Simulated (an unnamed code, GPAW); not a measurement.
## Optical response of a layer of CaH2O2 (model structure)

Wanted: the polarisability per area and the absorbance of a CaH2O2 (model structure) sheet. The structure is a model built here, which may or may not match a known phase. The cell is first relaxed with the unnamed code.

Program: GPAW 26.7.0. Level of theory: DFT, RPBE, plane-wave PAW (GPAW data sets), scalar-relativistic, RPA, optical limit. Results are calculated unless marked as measured.

## Step 1: Set-up

The cell holds 5 atoms: 1 Ca, 2 O and 2 H. Its edges and angles: a = 3.444 Å, b = 3.444 Å, c = 32.502 Å, α = 90.0°, β = 90.0°, γ = 60.0°. All Mg replaced by Ca in a single layer of MgH2O2. Vacuum lies along c. The height across the vacuum is the one that the program set for its solve, not the one typed.

## Step 2: Relaxation

The structure was built or cut out here, so it is relaxed before any spectrum is computed.

This step: DFT, RPBE, plane-wave PAW, default files, scalar-relativistic, relaxation (unnamed code).

input.yaml reads:

```yaml
crystal:
  lattice:
    - [3.4440059709, -5.0e-10, 0.0]
    - [1.72200299, 2.982596659, 0.0]
    - [0.0, 0.0, 19.9770838]
  atoms:
    - { symbol: Ca, position: [0.3333333333, 0.3333333333, 0.5] }
    - { symbol: O, position: [3.33333e-05, 3.33333e-05, 0.55723779] }
    - { symbol: O, position: [0.6666333333, 0.6666333333, 0.44276221] }
    - { symbol: H, position: [0.9717333333, 0.9717333333, 0.60890099] }
    - { symbol: H, position: [0.6949333333, 0.6949333333, 0.39109901] }
  periodic: [true, true, false]
kpoints:
  mp_grid: { grid: [8, 8, 1] }
scf:
  occupations: { method: fermi_dirac, width: 0.05 }
hamiltonian:
  xc: rpbe
output:
  forces: true
  stress: true
  write_density: true
  write_potential: true
  elf: true
  volumetric_format: npy
relax:
  f_tol: 0.02
  max_steps: 50
  cell: {}
```

Launch:

```sh
$ dft run input.yaml --threads 1 --pin off --max-ram 4096MiB --backend cpu --events-out ev --progress --plain --runs-dir out
```

Numbers of over 12 decimals in the logs are rounded to 6 here.

Log:

```text
Warning: crystal.periodic: the lattice vector that does not repeat stood 0.000° off the slab's normal, 19.977 Å along it as the deck builds it. The run solves the slab on a vector along the normal, 32.502 Å long, with every atom where it was (on the deck's vector they left 15.63 Å outside them, and the widest stretch free of ions among them is 1.14 Å). A fractional position that the run reports is one of the run's ce [...]
crystal.periodic: the lattice vector that does not repeat stood 0.000° off the slab's normal, 19.977 Å along it as the deck builds it. The run solves the slab on a vector along the normal, 32.502 Å long, with every atom where it was (on the deck's vector they left 15.63 Å outside them, and the widest stretch free of ions among them is 1.14 Å). A fractional position that the run reports is one of the run's cell, which [...]
Engine: dft, x86_64-unknown-linux-gnu
Pseudopotentials: kind: paw
Pseudopotential: Ca, paw, valence charge 10, recommended cutoff 420 eV (normal), Ca.paw
Pseudopotential: O, paw, valence charge 6, recommended cutoff 420 eV (normal), O.paw
Pseudopotential: H, paw, valence charge 1, recommended cutoff 420 eV (normal), H.paw
Functional definition: RPBE
  parameter kappa = 0.804
  parameter beta = 0.066725
  exchange = rpbe_x(kappa = kappa, mu = beta*pi^2/3)
  correlation = pbe_c(beta = beta)
Crystal: 5 atoms, lattice volume = 333.864 Å³
Basis set: ecut = 420 eV, 6505 PW (Γ), exchange–correlation on 48×48×450 points (8 copies of the dense FFT grid, shifted against one another)
Bands: 17, of which v1, the nominal top of the filled ones, is band 12 counted from 1 (11 counted from 0)
Symmetry: 4 space group operations
Space group: C2/m (ITA 12), of the structure as read, at distance tolerance 6.9e-5 Å
k-points: 21 of 64
Non-local potential: Ca, projectors of the file, l = 0: 3, l = 1: 2, l = 2: 2
Non-local potential: O, projectors of the file, l = 0: 2, l = 1: 2, l = 2: 1
Non-local potential: H, projectors of the file, l = 0: 2, l = 1: 1
PAW form: soft (Blöchl's): semilocal exchange-correlation on the pseudo side does not see the compensation charge
PAW frozen core: Ca, regenerated for the run's functional, and the local potential with it (the file was generated under x = pbe(κ = 0.804, μ = 0.219515), c = pbe(β = 0.066725))
PAW frozen core: O, regenerated for the run's functional, and the local potential with it (the file was generated under x = pbe(κ = 0.804, μ = 0.219515), c = pbe(β = 0.066725))
PAW one-centre angular grid: Ca, 110 points (default); XC on 64 Gauss nodes
PAW one-centre angular grid: O, 110 points (default); XC on 64 Gauss nodes
PAW one-centre angular grid: H, 110 points (default); XC on 64 Gauss nodes
Initial density: superposition of atomic densities (neutral atoms: chi_scale 0, normalization atom), corrected by the library's trained network
Initial wavefunctions: pseudopotential atomic-orbital guess
Functional: x = rpbe, c = pbe(β = 0.066725)
SCF iter   1: F=—  HF=-2995.458827 eV  |F-HF|=—  |Δ(HF+E_count)|=         —  Δρ=2.20e-3  dr2=1.59e-2  ethr=1.77e-3  ⟨swp⟩=12.2  Hψ=3001  notcnv=0
preconditioner: auto → Resta (q_TF=auto, 1.759 Å⁻¹)  ε∞=1.4  [insulator: Δε(μ)=3.352 eV  Ē_g=15.406 eV  σ=0.050 eV  W_gap=1.00  n_scr=18 (ndim 8)  ℏωp=9.5 eV  f_vac=0.806  D(μ)=0.00/eV (n_scr^D=0)  ε∞_Penn≈1.4  vacuum switching on, ρ_ref=1.7e-2 e/Å³]
SCF iter   2: F=—  HF=-2995.457003 eV  |F-HF|=—  |Δ(HF+E_count)|=   1.82e-3  Δρ=1.12e-3  dr2=2.33e-3  ethr=6.62e-5  ⟨swp⟩=2.4  Hψ=746  notcnv=0  defer=21
SCF iter   3: F=—  HF=-2995.456553 eV  |F-HF|=—  |Δ(HF+E_count)|=   4.50e-4  Δρ=4.57e-4  dr2=7.86e-4  ethr=9.70e-6  ⟨swp⟩=3.2  Hψ=700  notcnv=0  defer=21
SCF iter   4: F=—  HF=-2995.456603 eV  |F-HF|=—  |Δ(HF+E_count)|=   5.03e-5  Δρ=1.71e-4  dr2=7.56e-5  ethr=3.27e-6  ⟨swp⟩=2.2  Hψ=539  notcnv=0  defer=21
SCF iter   5: F=—  HF=-2995.456546 eV  |F-HF|=—  |Δ(HF+E_count)|=   5.67e-5  Δρ=3.73e-5  dr2=2.93e-6  ethr=3.15e-7  ⟨swp⟩=2.2  Hψ=562  notcnv=0  defer=21
SCF iter   6: F=—  HF=-2995.456550 eV  |F-HF|=—  |Δ(HF+E_count)|=   3.65e-6  Δρ=9.03e-6  dr2=1.76e-7  ethr=1.22e-8  ⟨swp⟩=2.8  Hψ=690  notcnv=0  defer=21
SCF iter   7: F=-2995.456550 eV  HF=-2995.456550 eV  |F-HF|=4.20e-9  |Δ(HF+E_count)|=   9.70e-8  Δρ=1.82e-6  dr2=1.15e-8  ethr=4.17e-10  ⟨swp⟩=11.0  Hψ=2510  notcnv=0
SCF 1 converged in 7 iterations: F = -2995.456550 eV  dr2 = 1.15e-8
  greatest PAW one-centre occupation: 0.995 electrons in one spin orbital (limit 2), on the Ca atom at site 0 (counted from 0), in its partial waves of l = 0
relax step   1: F+E_penalty+E_count = -2995.45655024 eV  Δ(F+E_penalty+E_count) = +0.000e0 eV  max|allowed force component| = 3.681e0 eV/Å  Δτ_max = 0.0000 Å  P = +6.449 N/m  Ω = 333.864 Å³  fix = [c, alpha, beta]  reactions: c +0.000 N/m; alpha +0.000, beta +0.000 N/m/rad  (7 SCF iters, dr2 threshold 1.00e-7 eV, accepted)
Crystal: 5 atoms, lattice volume = 359.243 Å³
Basis set: ecut = 420 eV, 6931 PW (Γ), exchange–correlation on 48×48×450 points (8 copies of the dense FFT grid, shifted against one another)
Initial density: handed on by an earlier stage of this run
Initial wavefunctions: those handed on with the density
iter 1 solved again at ethr=6.29e-4 eV; its pass at ethr=3.10e-3 eV (dr2=1.51e-1 eV) is discarded
SCF iter   1: F=—  HF=-2995.954170 eV  |F-HF|=—  |Δ(HF+E_count)|=         —  Δρ=6.14e-3  dr2=1.50e-1  ethr=6.29e-4  ⟨swp⟩=1.1  Hψ=2556  notcnv=0
preconditioner: auto → none  [insulator: Δε(μ)=3.273 eV  Ē_g=15.135 eV  σ=0.050 eV  W_gap=1.00  n_scr=16 (ndim 8)  ℏωp=9.2 eV  f_vac=0.816  D(μ)=0.00/eV (n_scr^D=0)  ε∞_Penn≈1.4]
SCF iter   2: F=—  HF=-2995.907170 eV  |F-HF|=—  |Δ(HF+E_count)|=   4.70e-2  Δρ=2.63e-3  dr2=1.07e-2  ethr=6.26e-4  ⟨swp⟩=4.0  Hψ=956  notcnv=0  defer=9
SCF iter   3: F=—  HF=-2995.906856 eV  |F-HF|=—  |Δ(HF+E_count)|=   3.13e-4  Δρ=1.27e-3  dr2=2.02e-3  ethr=4.45e-5  ⟨swp⟩=2.7  Hψ=604  notcnv=0  defer=10
SCF iter   4: F=—  HF=-2995.908007 eV  |F-HF|=—  |Δ(HF+E_count)|=   1.15e-3  Δρ=7.33e-4  dr2=1.26e-3  ethr=8.42e-6  ⟨swp⟩=2.1  Hψ=620  notcnv=0  defer=11
SCF iter   5: F=—  HF=-2995.907819 eV  |F-HF|=—  |Δ(HF+E_count)|=   1.88e-4  Δρ=9.15e-5  dr2=1.68e-5  ethr=5.26e-6  ⟨swp⟩=2.4  Hψ=538  notcnv=0  defer=11
SCF iter   6: F=—  HF=-2995.907772 eV  |F-HF|=—  |Δ(HF+E_count)|=   4.71e-5  Δρ=4.92e-5  dr2=8.37e-6  ethr=6.99e-8  ⟨swp⟩=2.6  Hψ=646  notcnv=0  defer=11
SCF iter   7: F=—  HF=-2995.907770 eV  |F-HF|=—  |Δ(HF+E_count)|=   2.05e-6  Δρ=1.29e-5  dr2=6.57e-7  ethr=3.49e-8  ⟨swp⟩=2.6  Hψ=596  notcnv=0  defer=11
[...]
relax step   5: F+E_penalty+E_count = -2995.95656065 eV  Δ(F+E_penalty+E_count) = -2.268e-3 eV  max|allowed force component| = 8.674e-3 eV/Å  Δτ_max = 0.0186 Å  P = +0.007 N/m  Ω = 374.525 Å³  energy of the carried Pulay correction = -2.079e-2 eV  fix = [c, alpha, beta]  reactions: c +0.000 N/m; alpha -0.000, beta -0.000 N/m/rad  (6 SCF iters, dr2 threshold 4.54e-7 eV, accepted)
[...]
relax step   6: F+E_penalty+E_count = -2996.00171613 eV  Δ(F+E_penalty+E_count) = -4.516e-2 eV  max|allowed force component| = 1.719e-3 eV/Å  Δτ_max = 0.0000 Å  P = +0.701 N/m  Ω = 374.525 Å³  fix = [c, alpha, beta]  reactions: c +0.000 N/m; alpha +0.000, beta +0.000 N/m/rad  stress off target by 7.27e-1 N/m on what of the cell is left free  SCF on the basis re-selected at this cell (its energy is not comparable with the rows above)  (8 SCF iters)
[...]
relax step   7: F+E_penalty+E_count = -2996.00348198 eV  Δ(F+E_penalty+E_count) = -1.766e-3 eV  max|allowed force component| = 5.678e-2 eV/Å  Δτ_max = 0.0132 Å  P = +0.239 N/m  Ω = 379.729 Å³  energy of the carried Pulay correction = -2.803e-3 eV  fix = [c, alpha, beta]  reactions: c +0.000 N/m; alpha +0.000, beta +0.000 N/m/rad  (6 SCF iters, dr2 threshold 5.00e-7 eV, accepted)
[...]
relax step   8: F+E_penalty+E_count = -2996.00223267 eV  Δ(F+E_penalty+E_count) = +1.249e-3 eV  max|allowed force component| = 1.022e-1 eV/Å  Δτ_max = 0.0188 Å  P = -0.001 N/m  Ω = 383.212 Å³  energy of the carried Pulay correction = -4.848e-3 eV  fix = [c, alpha, beta]  reactions: c +0.000 N/m; alpha -0.000, beta -0.000 N/m/rad  (6 SCF iters, dr2 threshold 2.02e-7 eV, accepted)
[...]
relax step   9: F+E_penalty+E_count = -2996.00263506 eV  Δ(F+E_penalty+E_count) = -4.024e-4 eV  max|allowed force component| = 1.309e-3 eV/Å  Δτ_max = 0.0057 Å  P = -0.000 N/m  Ω = 383.090 Å³  energy of the carried Pulay correction = -4.773e-3 eV  fix = [c, alpha, beta]  reactions: c +0.000 N/m; alpha -0.000, beta -0.000 N/m/rad  (5 SCF iters, dr2 threshold 5.00e-7 eV, accepted)
iter 1 solved again at ethr=1.14e-6 eV; its pass at ethr=3.10e-3 eV (dr2=2.73e-4 eV) is discarded
SCF iter   1: F=—  HF=-2996.005348 eV  |F-HF|=—  |Δ(HF+E_count)|=         —  Δρ=1.13e-4  dr2=4.25e-6  ethr=1.14e-6  ⟨swp⟩=4.5  Hψ=3976  notcnv=0
preconditioner: auto → none  [insulator: Δε(μ)=3.649 eV  Ē_g=15.448 eV  σ=0.050 eV  W_gap=1.00  n_scr=16 (ndim 8)  ℏωp=8.9 eV  f_vac=0.813  D(μ)=0.00/eV (n_scr^D=0)  ε∞_Penn≈1.3]
SCF iter   2: F=—  HF=-2996.006959 eV  |F-HF|=—  |Δ(HF+E_count)|=   1.61e-3  Δρ=5.49e-5  dr2=1.02e-6  ethr=1.77e-8  ⟨swp⟩=3.3  Hψ=792  notcnv=0
SCF iter   3: F=—  HF=-2996.007683 eV  |F-HF|=—  |Δ(HF+E_count)|=   7.24e-4  Δρ=1.77e-5  dr2=2.85e-7  ethr=4.25e-9  ⟨swp⟩=2.2  Hψ=611  notcnv=0
SCF iter   4: F=—  HF=-2996.007801 eV  |F-HF|=—  |Δ(HF+E_count)|=   1.18e-4  Δρ=4.51e-6  dr2=6.54e-8  ethr=1.19e-9  ⟨swp⟩=2.1  Hψ=588  notcnv=0
SCF iter   5: F=—  HF=-2996.007804 eV  |F-HF|=—  |Δ(HF+E_count)|=   3.04e-6  Δρ=1.23e-6  dr2=2.29e-9  ethr=2.73e-10  ⟨swp⟩=2.0  Hψ=491  notcnv=0
SCF iter   6: F=—  HF=-2996.007805 eV  |F-HF|=—  |Δ(HF+E_count)|=   1.40e-6  Δρ=2.99e-7  dr2=1.41e-10  ethr=9.54e-12  ⟨swp⟩=3.1  Hψ=658  notcnv=0
SCF iter   7: F=-2996.007806 eV  HF=-2996.007806 eV  |F-HF|=5.82e-11  |Δ(HF+E_count)|=   9.35e-8  Δρ=3.49e-8  dr2=3.15e-12  ethr=1.00e-12  ⟨swp⟩=13.4  Hψ=2417  notcnv=0
SCF 10 converged in 7 iterations: F = -2996.007806 eV  dr2 = 3.15e-12
relax step  10: F+E_penalty+E_count = -2996.00780557 eV  Δ(F+E_penalty+E_count) = -5.171e-3 eV  max|allowed force component| = 1.495e-3 eV/Å  Δτ_max = 0.0000 Å  P = +0.027 N/m  Ω = 383.090 Å³  fix = [c, alpha, beta]  reactions: c +0.000 N/m; alpha +0.000, beta +0.000 N/m/rad  stress off target by 3.79e-2 N/m on what of the cell is left free  SCF on the basis re-selected at this cell (its energy is not comparable with the rows above)  (7 SCF iters)
basis re-selected at this cell: Δ(F+E_penalty+E_count) = -5.171e-3 eV, ΔP = +0.028 N/m vs the last step (what re-selecting the basis moved, of the pressure what is left beyond the Pulay correction that the steps carried, after the strain that the cell walked since its last selection, with what the two solves' SCF thresholds leave and, on support functions, any second-order correction that the steps lacked; it is no m [...]
WARN: The output density's exchange-correlation potential varies sharply where the density is thin. Do not read a vacuum level from v_tot or v_xc, or from such a field of the output density. On a cell that repeats whose density bears no net charge and no dipole along the vacuum's axis use v_es (v_loc + v_h of the components); under efield.dipole_correction with no amplitude use v_es + v_field, which holds any externa [...]
SCF converged after 7 iterations
Free energy (F): -2996.007806 eV
Harris-Foulkes:  -2996.007806 eV  (|F-HF|=5.82e-11)
Internal energy: -2996.007806 eV  (E = F + TS)
E sigma→0 (E₀):  -2996.007806 eV
Fermi energy:    -3.027632 eV
--- Per-component energies (eV) ---
  E_band       = -393.702430
  E_kinetic    = 658.654765
  E_local      = -32010.040788  (includes V_loc(G=0)·N_el)
  E_nonlocal   = 160.121585
  E_hartree    = 15659.138044
  E_xc         = -305.573047
  E_vxc        = -384.563877  (∫ρ·V_xc dr)
  E_paw        = -1182.506248  (= ΣΔE_a)
  E_vpaw       = -136.152656  (= ΣTr[D̂ρ^β])
  E_aug_tail   = 0.002333  (compensation charges beyond the density's cutoff)
  E_ewald      = 14024.288594
  E_core_change = -0.093044  (= ΣΔE_core)
  E_smearing   = -0.000000  (= −TS)
  E_closure    = 0.000000  (closes the sum)
  Σ components = -2996.007806   (vs F -2996.007806, Δ=0.00e0)
--- Forces (eV/Å), atoms counted from 1 ---
  atom   1  Ca     0.00000000     0.00000000     0.00000000
  atom   2  O     -0.00132108    -0.00076273     0.00130934
  atom   3  O      0.00132108     0.00076273    -0.00130934
  atom   4  H     -0.00016768    -0.00009681    -0.00149514
  atom   5  H      0.00016768     0.00009681     0.00149514
  max |Σ_I F_I| component: 0.00e0 eV/Å
--- 2D stress c σ (N/m, compression-positive) ---
        0.021677      -0.009352      -0.000000
       -0.009352       0.032475      -0.000000
       -0.000000      -0.000000       0.000000
  P = ½ c Tr σ = 0.0271 N/m
--- Band table (eV; the first three rows and the last of 21) ---
  k-point 0: bands = [... 8 lower, -5.7632, -5.7611, -4.8925, -4.8905, -1.2361 (-1.2361°), -0.9065 (-0.9065°), 0.2205, 0.2684, ... 1 higher]
  k-point 1: bands = [... 8 lower, -5.7270, -5.7187, -5.1316, -4.9484, -0.9536 (-0.9536°), -0.7106 (-0.7106°), 0.4569, 0.4947, ... 1 higher]
  k-point 2: bands = [... 8 lower, -5.6883, -5.6391, -5.5981, -5.0827, -0.2223 (-0.2223°), -0.1083 (-0.1083°), 1.1535, 1.1761, ... 1 higher]
  k-point 20: bands = [... 8 lower, -6.2515, -5.6221, -5.4893, -5.2864, 1.7386 (1.7386°), 1.9758 (1.9758°), 1.9880 (1.9880°), 2.4393, ... 1 higher]
  ° read free of the cell's end (the report's vacuum.weakly_bound_levels)
--- Relaxed structure (8 steps of the walk, 8 accepted, 2 SCFs on fresh bases) ---
  F+E_penalty+E_count = -2996.00780557 eV   max|allowed force component| = 1.495e-3 eV/Å   (the final SCF, on the basis selected at the relaxed cell)
  cell:  # Å, volume = 383.0905 Å³
    - [3.689931, 0.00130305, 0]
    - [1.846094, 3.194922, 0]
    - [0, 0, 32.502097]
  atoms:
    - { symbol: Ca, position: [0.333333, 0.333333, 0.307320] }
    - { symbol: O, position: [0.000148375, 0.000148375, 0.342460] }
    - { symbol: O, position: [0.666518, 0.666518, 0.272180] }
    - { symbol: H, position: [1.000110, 1.000110, 0.372216] }
    - { symbol: H, position: [0.666557, 0.666557, 0.242423] }
```

Elapsed: 47 s, on 1 thread of AMD EPYC 9R45, shared host; peak memory 0.61 GiB.

With the open boundary the program solves in a cell lengthened to 32.5 Å along the normal; volumes below are of that cell.

The steps of the relaxation:

| step | energy less that of the first step (eV) | largest force component (eV/Å) | volume (Å³) |
| --- | --- | --- | --- |
| 1 | 0.0000 | 3.6812 | 333.86 |
| 2 | -0.4512 | 1.1141 | 359.24 |
| 3 | -0.4815 | 0.5666 | 377.04 |
| 4 | -0.4977 | 0.0852 | 375.27 |
| 5 | -0.5000 | 0.0087 | 374.52 |
| 6* | -0.5452 | 0.0017 | 374.52 |
| 7 | -0.5469 | 0.0568 | 379.73 |
| 8 | -0.5457 | 0.1022 | 383.21 |
| 9 | -0.5461 | 0.0013 | 383.09 |
| 10* | -0.5513 | 0.0015 | 383.09 |

Relaxation steps marked * repeat the geometry before them on a plane-wave basis chosen anew for their cell, so energy and pressure can jump there.

Forces are held to the 4 operations that the run works with; a distortion that breaks them can't arise in this run.

```
cell as run  before  after  change
      a (Å)   3.444  3.690  +7.1 %
      b (Å)   3.444  3.690  +7.1 %
      γ (°)   60.00  59.96  -0.1 %
```

The atoms that moved most (Å, along periodic axes as changes of fractional coordinates times the final cell, across vacuum about the mean position):

```
atom      dx      dy      dz  length
  H4   0.157   0.091  -0.066   0.193
  H5  -0.157  -0.091   0.066   0.193
```

Final coordinates:

```cif
data_structure
_symmetry_space_group_name_H-M 'P 1'
_symmetry_Int_Tables_number 1
_cell_length_a 3.6899
_cell_length_b 3.6899
_cell_length_c 32.5021
_cell_angle_alpha 90.000
_cell_angle_beta 90.000
_cell_angle_gamma 59.960
_cell_volume 383.09
loop_
_atom_site_label
_atom_site_type_symbol
_atom_site_fract_x
_atom_site_fract_y
_atom_site_fract_z
_atom_site_occupancy
Ca1 Ca 0.33333 0.33333 0.30732 1
O2 O 0.00015 0.00015 0.34246 1
O3 O 0.66652 0.66652 0.27218 1
H4 H 0.00011 0.00011 0.37222 1
H5 H 0.66656 0.66656 0.24242 1
```

The relaxation ends with a largest force component of 0.0015 eV/Å.

(Part 1 of 2 ends here.)

[Machine, clock and banner lines and Python warnings are left out of the logs.]

[Logs are printed without paths, hosts, clocks, repeated set-up lines and the standing remarks that a program may print on its own settings, such as how far it seeks lower states.]

[Hosts, paths, dates, database ids (printed as entryN), source tags and the programs' standing remarks are cut or masked in the printed files.]
